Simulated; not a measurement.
# Charge state +1 of Ca_Ga in GaN (F-43m), part 2 of 2

One charge state (+1) of a substitutional impurity in GaN (F-43m), run in a cell of 54 host atoms with 1 Ga taken out and 1 Ca put in.

Plane-wave PAW DFT, r2SCAN; relaxation and single points of a defect supercell at fixed charge in a uniform background.

So far: Starting point; Geometry, r2SCAN.

## 3. Single point on the relaxed structure

Level of this step: plane-wave PAW DFT, r2SCAN; single point of a charged defect supercell on the structure relaxed with r2SCAN; PAW set soft_1.

This run also reports how far each state near the gap is spread, and the spin density at the nuclei.

Input file qp1_M2.point/input.yaml:

```yaml
crystal:
  checkpoint: "../qp1_M2.relax.run"
  host: checkpoint
total_charge: 1
basis:
  ecutwfc: 500
  xc_grid: 2
hamiltonian:
  xc: r2scan
  pseudopotentials: { kind: paw, paw: { folder: soft_1 } }
kpoints:
  mp_grid: { grid: [2, 2, 2], shift: [0.5, 0.5, 0.5] }
magnetization:
  spin_polarized: true
  initial_magnetization: 2
  spin_locking: { lock_magnetization: hard }
scf:
  occupations: { method: fixed }
  max_iter: 80
output:
  forces: true
  eigenvalues: true
  charged_corrections:
    epsilon: 6.0
    static_epsilon: 10.56
    defect_position: [0.333333, 0.666667, 0.666667]
  eigenstates: { localisation: true }
  populations: true
  efg: {}
  band_densities: [{ bands: [v1, v1] }, { bands: [c1, c1] }]
  write_density: true
  write_potential: true
  volumetric_format: npy
checkpoint:
  read: "../qp1_M2.relax.run"
  write: "../qp1_M2.point.run"
  compress: false
  write_wavefunctions: false
  write_every: 100000
```

Started as:

```
dft run input.yaml --threads 4 --pin off --max-ram 15073MiB --backend cpu --events-out ev --progress --plain --runs-dir out
```

Numbers of over 12 decimals in the logs are rounded to 6 here.

The program printed:

```text
[...]
crystal.checkpoint: the structure is that of <dir>, a `relax` run, at its step 5: its result, under r2scan at a charge of 1 e; 54 atoms read, 0 with a starting moment; crystal.structure_sha256 for this input is
[...]
Crystal: 54 atoms, lattice volume = 614.353 Å³
Basis set: ecut = 500 eV, 15593 PW (Γ), exchange–correlation on 144×144×144 points (8 copies of the dense FFT grid, shifted against one another)
Bands: 296, of which v1, the nominal top of the filled ones, is band 241 counted from 1 (240 counted from 0)
Symmetry: 1 space group operations
[...]
k-points: 4 of 8 (time reversal used)
[...]
Stability of the state it starts from, as read at its close in the collinear treatment: not read, because the mixer in use, unlike msr1, does not test its closes by its own steps (another_mixer); its run was given moments
Starting moments: Σ|m| = 2 μB on 54 of 54 sites; this step starts from the density that it was given
[...]
SCF iter   1: F=—  HF=-110800.771987 eV  |F-HF|=—  |Δ(HF+E_count)|=         —  Δρ=4.55e-7 (↑3.34e-7 ↓4.55e-7)  dr2=4.04e-9  dr2_τ=2.27e-11  dr2_m=5.87e-11  M=2.000 μB ∫|m|=2.371 μB  β_m=1.20  ethr=2.65e-12  ⟨swp⟩=3.0  Hψ=5846  notcnv=0
[...]
SCF iter   2: F=-110800.771987 eV  HF=-110800.771987 eV  |F-HF|=1.31e-9  |Δ(HF+E_count)|=   1.25e-9  Δρ=2.76e-7 (↑2.76e-7 ↓2.52e-7)  dr2=1.43e-9  dr2_τ=1.55e-11  dr2_m=9.17e-12  M=2.000 μB ∫|m|=2.371 μB  ethr=1.00e-12  ⟨swp⟩=5.0  Hψ=10104  notcnv=0
SCF 1 converged in 2 iterations: F = -110800.771987 eV  dr2 = 1.43e-9
[...]
this state was not tested for a lower state beside it, because the mixer in use, unlike msr1, does not test its closes by its own steps (another_mixer; see scf.mixing.algorithm and scf.lower_state_search)
SCF converged after 2 iterations
Magnetization: 2.0000 μB (242.0000 up, 240.0000 down)
Absolute magnetization: 2.3728 μB (∫|ρ↑−ρ↓|, with the PAW one-centre terms)
[...]
Per-site moments (μB) at R_I (Å): [(6.394927549718334e-5, 0.803063), (0.00696217, 0.801390), (0.000114573, 0.803023), [... 51 left out ...]
Free energy (F): -110800.771987 eV
[...]
Internal energy: -110800.771987 eV  (E = F + TS)
E sigma→0 (E₀):  -110800.771987 eV
Fermi energy:    9.460337 (↑ 9.359166, ↓ 9.460337) eV
[...]
--- Forces (eV/Å), atoms counted from 1 ---
  atom   1  Ga    -0.00047951    -0.00054502    -0.00032973
  atom   2  N      0.00031603    -0.00076238     0.00006839
  [... 15 atoms left out ...]
  atom  18  N      0.00143061    -0.00166162     0.00208540
  [... 6 atoms left out ...]
  atom  25  Ga    -0.00158327     0.00451500    -0.00038400
  [... 3 atoms left out ...]
  atom  29  Ga    -0.00367658     0.00252992    -0.00383484
  atom  30  N     -0.00189280     0.00240686    -0.00236402
  atom  31  Ga     0.00198265     0.00032612     0.00458621
  [... 2 atoms left out ...]
  atom  34  N      0.00306064     0.00232780    -0.00094600
  atom  35  Ca    -0.00074538    -0.00309119    -0.00072517
  atom  36  N     -0.00061841    -0.00376749     0.00033063
  [... 10 atoms left out ...]
  atom  47  Ga    -0.00251568     0.00153119     0.00094674
  [... 5 atoms left out ...]
  atom  53  Ga     0.00250451    -0.00055903     0.00200911
  [... 1 atom left out ...]
  max |Σ_I F_I| component: 7.98e-3 eV/Å
--- PAW observables at the nuclei: V_zz in 10²¹ V/m², potentials from the cell's mean, atoms counted from 1 ---
  [... 34 lines on atoms farther from the defect left out ...]
  atom  18  N  V_zz =    -0.508505   η = 0.0223   by run symmetry: allowed
            electrostatic potential = -518.077190 V   contact ρ = 1413.264168 e/Å³   contact ρ_s (e/Å³): all electrons +0.324916, valence +0.696355
  [... 12 lines on atoms farther from the defect left out ...]
  atom  25  Ga V_zz =    -2.289154   η = 0.5583   by run symmetry: allowed
[...]
atom  29  Ga V_zz =    -2.191383   η = 0.4629   by run symmetry: allowed
[...]
atom  30  N  V_zz =    -0.610757   η = 0.0140   by run symmetry: allowed
[...]
atom  31  Ga V_zz =    -2.210500   η = 0.4181   by run symmetry: allowed
[...]
atom  34  N  V_zz =    -0.396043   η = 0.0331   by run symmetry: allowed
[...]
atom  35  Ca V_zz =    -0.265587   η = 0.0302   by run symmetry: allowed
[...]
atom  36  N  V_zz =    -0.990080   η = 0.0040   by run symmetry: allowed
[...]
atom  47  Ga V_zz =    -2.278329   η = 0.5443   by run symmetry: allowed
[...]
atom  53  Ga V_zz =    -2.196422   η = 0.3938   by run symmetry: allowed
[...]
--- Charged-cell corrections in eV (Makov–Payne, q = +1.000 e, ε = 6.000 of the electrons, 10.560 with the ions) ---
[...]
E_corr1          = +0.407697  (monopole, q²α_M/2εL)
  F Makov-Payne    = n/a  (the rows are of the electrons' constant alone; dft place-levels tells what screens the charge)
[...]
--- Band table (eV; the first three rows and the last of 8) ---
[...]
[... further k-points left out ...]
--- Löwdin populations: 54 sites ---
  site symbol       q [e]    m [muB]
     0     Ga     12.1485    -0.0011
     1      N      5.7936     0.0095
  [... 15 atoms left out ...]
    17      N      5.8558     0.3586
  [... 6 atoms left out ...]
    24     Ga     12.1829    -0.0169
  [... 3 atoms left out ...]
    28     Ga     12.1839    -0.0173
    29      N      5.8586     0.3509
    30     Ga     12.1827    -0.0158
  [... 2 atoms left out ...]
    33      N      5.8528     0.3668
    34     Ca      8.1729     0.0003
    35      N      5.8679     0.3264
  [... 10 atoms left out ...]
    46     Ga     12.1831    -0.0169
  [... 5 atoms left out ...]
    52     Ga     12.1828    -0.0158
  [... 1 atom left out ...]
  spilling = 0.002081 (of n_electrons = 482.000000)
--- Band densities, each state counted as filled ---
  window                                       electrons  max residual (eV)  cut levels
  bands: [v1, v1]                    1.000000 + 1.000000             8.3e-6           1
  bands: [c1, c1]                    1.000000 + 1.000000             8.3e-6           1
```

Wall time 2.5 min (4 threads of Arm Neoverse V1, shared host); peak memory 4.8 GiB.

States next to the filling edge at the first k-point, on the run's own zero (eigenstates.tsv). The participation number counts the atoms that a state is spread over, of 54; bands count from 0.

```csv
spin,band,energy (eV),occupation,participation,largest share on,share
down,234,8.790,1.00,28.2,N50,0.06
down,235,8.919,1.00,30.9,N16,0.07
down,236,8.920,1.00,31.0,N12,0.07
down,237,9.305,1.00,28.6,N30,0.07
down,238,9.308,1.00,28.9,N34,0.07
down,239,9.460,1.00,4.6,N36,0.44
down,240,9.692,0.00,8.6,N30,0.27
down,241,9.701,0.00,8.3,N34,0.28
down,242,12.441,0.00,52.5,N10,0.02
down,243,13.966,0.00,43.0,Ca35,0.07
down,244,14.156,0.00,44.5,Ca35,0.06
up,236,8.733,1.00,22.7,N30,0.11
up,237,8.778,1.00,14.6,N36,0.21
up,238,8.941,1.00,32.2,N34,0.07
up,239,8.943,1.00,31.5,N30,0.07
up,240,9.359,1.00,33.8,N14,0.04
up,241,9.359,1.00,33.7,N38,0.04
up,242,12.387,0.00,52.6,N4,0.02
up,243,13.922,0.00,43.1,Ca35,0.07
up,244,14.139,0.00,43.0,Ca35,0.06
up,245,14.139,0.00,42.9,Ca35,0.06
up,246,14.214,0.00,51.4,N10,0.03
```

Under r2SCAN at the first k-point of a 2×2×2 shifted mesh, the highest filled state is spin down, spread over 5 of 54 atoms, and the lowest empty one, 0.23 eV above it, is spin down, spread over 9 of 54 atoms.

Valence electrons by atom (Löwdin), nearest atoms first, with the excess over far atoms of the same element, which can also hold differences between inequivalent host sites (the log counts sites from 0):

```csv
atom,distance from the centre (Å),electrons,excess
Ca35,0.01,8.173,-
N36,2.21,5.868,0.084
N30,2.21,5.859,0.075
N18,2.22,5.856,0.072
N34,2.23,5.853,0.069
Ga47,3.22,12.183,0.038
Ga53,3.22,12.183,0.037
Ga25,3.22,12.183,0.037
```

The largest moments in the atoms' spheres: N34 0.26, N18 0.26, N30 0.25, N36 0.23, N50 0.09, N20 0.09 μB.

Isotropic hyperfine couplings from the contact spin densities (Fermi contact term with core polarisation, no dipolar part), the largest:

```csv
atom,isotope,distance from the centre (Å),contact spin density (e/Å³),A (MHz)
Ga33,69Ga,3.22,-0.582,-46.4
Ga17,69Ga,3.22,-0.573,-45.7
Ga29,69Ga,3.22,-0.565,-45.1
Ga51,69Ga,3.22,-0.565,-45.0
Ga21,69Ga,3.23,-0.563,-44.9
Ga13,69Ga,3.22,-0.560,-44.6
Ga5,69Ga,3.23,-0.557,-44.4
Ga25,69Ga,3.22,-0.553,-44.1
Ga47,69Ga,3.22,-0.551,-43.9
Ga31,69Ga,3.22,-0.529,-42.2
```

Spin density in the ac plane at fractional y = 0.667, through the centre, with atoms of Ga and Ca within 0.45 Å of it.

Values in units of 1e-2 e/Å³, 13 rows by 16 columns, each cell a mean:
```
 0.4 -0.1 -0.1  0.0 -0.1  0.4 -0.1 -0.2 -0.1 -0.1  0.1  0.2 -0.1  0.0 -0.2 -0.2
 0.0 -0.1  0.1 -0.1 -0.1  0.0 -0.1  0.1  0.1 -0.1  0.0  0.1  0.1  0.0 -0.1  0.1
 0.2  1.7  3.2  0.7  0.5  0.8  2.8  1.7  0.2 -0.2  0.0  0.8  0.9  0.9 -0.1 -0.1
-0.1  0.3  2.9  1.5  1.9  2.3  1.5  2.8  0.3 -0.3  0.3  0.2  0.5  0.6  0.1  0.3
 1.3 -0.1  0.1  0.4  1.5  2.5  2.9  0.7  0.1 -0.2  0.9  0.8 -0.1  0.0 -0.1  0.6
 0.0  0.0 -0.1 -0.1  0.1  0.8  1.2  0.5  0.0 -0.1  0.0  0.0  0.0  0.0  0.0  0.0
 0.0  0.1  0.0  0.0 -0.1  0.6  3.3  3.1  0.3 -0.1  0.0  0.0  0.1  0.0  0.0  0.0
 0.0  0.0  0.1  0.0  0.0 -0.1  0.5  1.7  0.2 -0.3  0.1  0.0  0.0  0.0  0.0  0.0
 0.1  0.0  0.0  0.0  0.2  1.8 -0.2  0.1  0.3 -0.3  1.2  0.8  0.0  0.0  0.0  0.0
 0.0  0.0  0.0  0.0 -0.1  0.1 -0.1 -0.3  0.0 -0.2 -0.2  0.2 -0.1  0.0  0.0  0.0
 0.0  0.0  0.0  0.0  0.0  0.0  0.7  0.8  0.0 -0.1  0.1  0.9  0.6  0.0  0.0  0.0
 0.0  0.0  0.1  0.0  0.0  0.0  0.6  1.0  0.2 -0.1 -0.1  0.3  0.8  0.8  0.0  0.0
 0.9  0.0  0.0  0.0  0.2  1.4  0.2  0.7  0.2 -0.1  0.7  0.1  0.1  0.8  0.1  0.8
```
Columns run along a (9.5 Å), rows up along c (9.5 Å). Atoms in or near the plane, at fractional coordinates: Ga at (0.00, 0.00), Ga at (0.00, 0.33), Ga at (0.00, 0.67), Ga at (0.33, 0.00), Ga at (0.33, 0.33), Ca at (0.33, 0.67), Ga at (0.67, 0.00), Ga at (0.67, 0.33), Ga at (0.67, 0.67).

Valence density in the ac plane at fractional y = 0.667, through the centre, with atoms of Ga and Ca within 0.45 Å of it. It is the smooth field of the valence electrons, not physical close to the nuclei.

Ten steps, logarithmic in the rise over the least value, from '0' (0 e/Å³) to '9' (36 e/Å³), each cell a mean:
```
863100025873100026873100026
332100001332100001342100001
111000000111100000111100000
122100000012210000112110000
122210000012221000122221000
122211123111221122112221122
521111245431111246522221246
952100246652000148972111159
973000035654100025873100026
442100002443100001342100002
111100000111000000111100000
112110000011000000112110000
122221000011110000122221000
112221111112221112112221122
521221246421221246522221246
962111159962111148962111159
873100026973100126984100026
342100002442100001343100001
111100000111100000111100000
112110000112110000112110000
122221000122221000122221000
112221122112221122112221122
521221247622221246521221257
962111149962111159962111159
```
Columns run along a (9.5 Å), rows up along c (9.5 Å). Atoms in or near the plane, at fractional coordinates: Ga at (0.00, 0.00), Ga at (0.00, 0.33), Ga at (0.00, 0.67), Ga at (0.33, 0.00), Ga at (0.33, 0.33), Ca at (0.33, 0.67), Ga at (0.67, 0.00), Ga at (0.67, 0.33), Ga at (0.67, 0.67).

Electrostatic potential energy in the ac plane at fractional y = 0.667, through the centre, with atoms of Ga and Ca within 0.45 Å of it. With pseudopotentials it is smooth inside the atoms' cores, unlike the true potential.

Values in eV, 13 rows by 16 columns, each cell a mean:
```
30  6  9 11  6 26 18  5 12  6 21 30  3 11  9 11
 6  6 10 11 10  8  5  8 12 12  9  5  6 11 12 11
 9  7 11  8  3  7 10  7 10  6  7  9  1  9  7  6
16  7 11  3 -5 -5  2 10  9  6 30 12  6  8  4 28
44  7  9  8 -3 -5 -5  4 11  5 33 39  4 11  6 26
 7  3  9 11  8  1 -2  5 11 11  6  7  3 10 11  7
10  5  9 11  9 10 10 10 11  9 10  9  4 11 10  9
 8  4  4  5  8 10  7  7  8  3 13  6  3  7  3 14
44  7 10  7 21 47 16  8 10  6 43 34  5 11  5 34
17  5  8 11  6 16 12  5 12  9  9 19  3 10 11  6
 9  6 11 11 11 10  6  9 12 11 11  8  7 11 11 11
 6  3  4  6  5  6  6  1  8  4  6  7  0  7  4  7
34  5 10  6 24 43 11  8  9  9 43 21  6 10  4 39
```
Columns run along a (9.5 Å; values clipped at the 3rd and 97th percentile), rows up along c (9.5 Å). Atoms in or near the plane, at fractional coordinates: Ga at (0.00, 0.00), Ga at (0.00, 0.33), Ga at (0.00, 0.67), Ga at (0.33, 0.00), Ga at (0.33, 0.33), Ca at (0.33, 0.67), Ga at (0.67, 0.00), Ga at (0.67, 0.33), Ga at (0.67, 0.67).

From the caveats of place-levels on the r2SCAN run of this state at a 2×2×2 shifted mesh, each cut to its opening words:

- charge +1 (2 μB): its alignment with the host at atomic sites is doubtful: the mean over the far sites moves by -0.1008 eV from their farther parts to their nearer, more than [...]
- charge +1 (2 μB): flagged: stability check not made

## 4. Outcome

- charge: +1
- total moment: 2.00 μB, locked in the input
- energy gained in the first finished relaxation of this state as set up: 4.40 eV, from the randomly displaced start
- largest displacement from the ideal sites: 0.28 Å
- neighbours of Ca35: N 2.22, N 2.22, N 2.22, N 2.22, Ga 3.21, Ga 3.21, Ga 3.21, Ga 3.22, Ga 3.22, Ga 3.22, Ga 3.22, Ga 3.22, Ga 3.22, Ga 3.23 Å
- move of Ca35 off its site: 0.01 Å
- highest filled state at the first k-point: spin down, spread over 5 of 54 atoms
- lowest empty state at the first k-point: 0.23 eV above it, spin down, spread over 9 of 54 atoms
- largest moment in an atom's sphere: 0.26 μB on N34; 2 others come within a tenth of that
- largest contact hyperfine coupling: -46 MHz (69Ga, Ga33)

At charge +1 the cell relaxes by 4.40 eV from its start (a figure that depends in part on that start) in its first finished relaxation; after the last one (r2SCAN) atoms stand up to 0.28 Å from the ideal sites; at the first k-point the highest filled state is spread over 5 of 54 atoms and the lowest empty one lies 0.23 eV above it. place-levels (r2SCAN) holds charge +1 at 2 μB (lowest) and 0 μB (0.23 eV over the lowest), and puts (+1/0) at -0.01 eV above the valence top, with a gap of 2.17 eV. The energy fell by 4.399 eV from the randomly displaced start; against the sites as typed, N34 ends farthest off, by 0.28 Å, once the mean shift is taken out. Against a neutral run at the same places, place-levels reads the difference in charge as narrow (1.30 Å where it is widest against the cell, wide from 1.35 Å); the carrier so read can be that of either run. Limits: r2SCAN makes the gap too small and tends to spread out bound carriers.

[Logs are printed without paths, hosts, clocks, repeated set-up lines and the standing remarks that a program may print on its own settings, such as how far it seeks lower states.]

[Hosts, paths, dates, database ids (printed as entryN), source tags and the programs' standing remarks are cut or masked in the printed files.]

[A defect's name tells the site on which it was built; relaxed atoms can leave that site.]

[For some hosts the program warned that the k-mesh of the response run may be too coarse for force constants and the static dielectric constant; such warnings are not shown here.]
